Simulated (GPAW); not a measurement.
All by GPAW, LDA, RPA, without spin-orbit coupling, without spin polarisation; meshes and broadenings differ.

Problem. Order these by electronic dielectric constant ε∞ (mean of the axes), highest first.
A. MgO (Fm-3m), 9.4 Å³ an atom
B. KTaO3 (Pm-3m), 12.7 Å³ an atom
C. BaO (Fm-3m), 20.8 Å³ an atom
D. BaTiO3 (P4mm), 12.9 Å³ an atom

Solution. D (6.05), B (4.96), C (4.18), A (3.12).

For reference: KTaO3, ε∞ = 4.96 along the first axis, strongest peak along the first axis at 5.03 eV; BaTiO3, ε∞ = 6.18 along the first axis, strongest peak along the first axis at 4.05 eV; MgO, ε∞ = 3.12 along the first axis, strongest peak along the first axis at 10.89 eV; BaO, ε∞ = 4.18 along the first axis, strongest peak along the first axis at 7.70 eV.

Measured cost of this study's runs, whether or not they are used above (GPAW, LDA, cutoff 500 eV), on shared hosts:

| run | formula | atoms | k-mesh | local-field cutoff | hardware | runs | wall time |
| --- | --- | --- | --- | --- | --- | --- | --- |
| SCF | KTaO3 | 5 | 6×6×6 | – | 1 thread of Arm Neoverse V2 | 5 | 13 to 15 s each |
| states at fixed density | KTaO3 | 5 | 8×8×8 | – | 1 thread of Arm Neoverse V2 | 5 | 52 to 62 s each |
| dielectric function | KTaO3 | 5 | 8×8×8 | 50 eV | 1 thread of Arm Neoverse V2 | 1 | 11 s |
| SCF | BaTiO3 | 5 | 6×6×6 | – | 1 thread of Arm Neoverse V1 | 1 | 42 s |
| states at fixed density | BaTiO3 | 5 | 8×8×8 | – | 1 thread of Arm Neoverse V1 | 1 | 5.6 min |
| dielectric function | BaTiO3 | 5 | 8×8×8 | 50 eV | 1 thread of Arm Neoverse V1 | 1 | 39 s |
| SCF | MgO | 2 | 9×9×9 | – | 1 thread of Arm Neoverse V2 | 1 | 4.4 s |
| states at fixed density | MgO | 2 | 14×14×14 | – | 1 thread of Arm Neoverse V2 | 1 | 22 s |
| dielectric function | MgO | 2 | 14×14×14 | 50 eV | 1 thread of Arm Neoverse V2 | 1 | 4.6 s |
| SCF | BaO | 2 | 7×7×7 | – | 1 thread of Arm Neoverse V2 | 1 | 5 s |
| states at fixed density | BaO | 2 | 16×16×16 | – | 1 thread of Arm Neoverse V2 | 1 | 1.7 min |
| dielectric function | BaO | 2 | 16×16×16 | 80 eV | 1 thread of Arm Neoverse V2 | 1 | 15 s |
| states at fixed density | BaO | 2 | 8×8×8 | – | 1 thread of Arm Neoverse V2 | 1 | 20 s |

Each time is that of one step. Some steps read the files of earlier runs, which need not all be listed here.
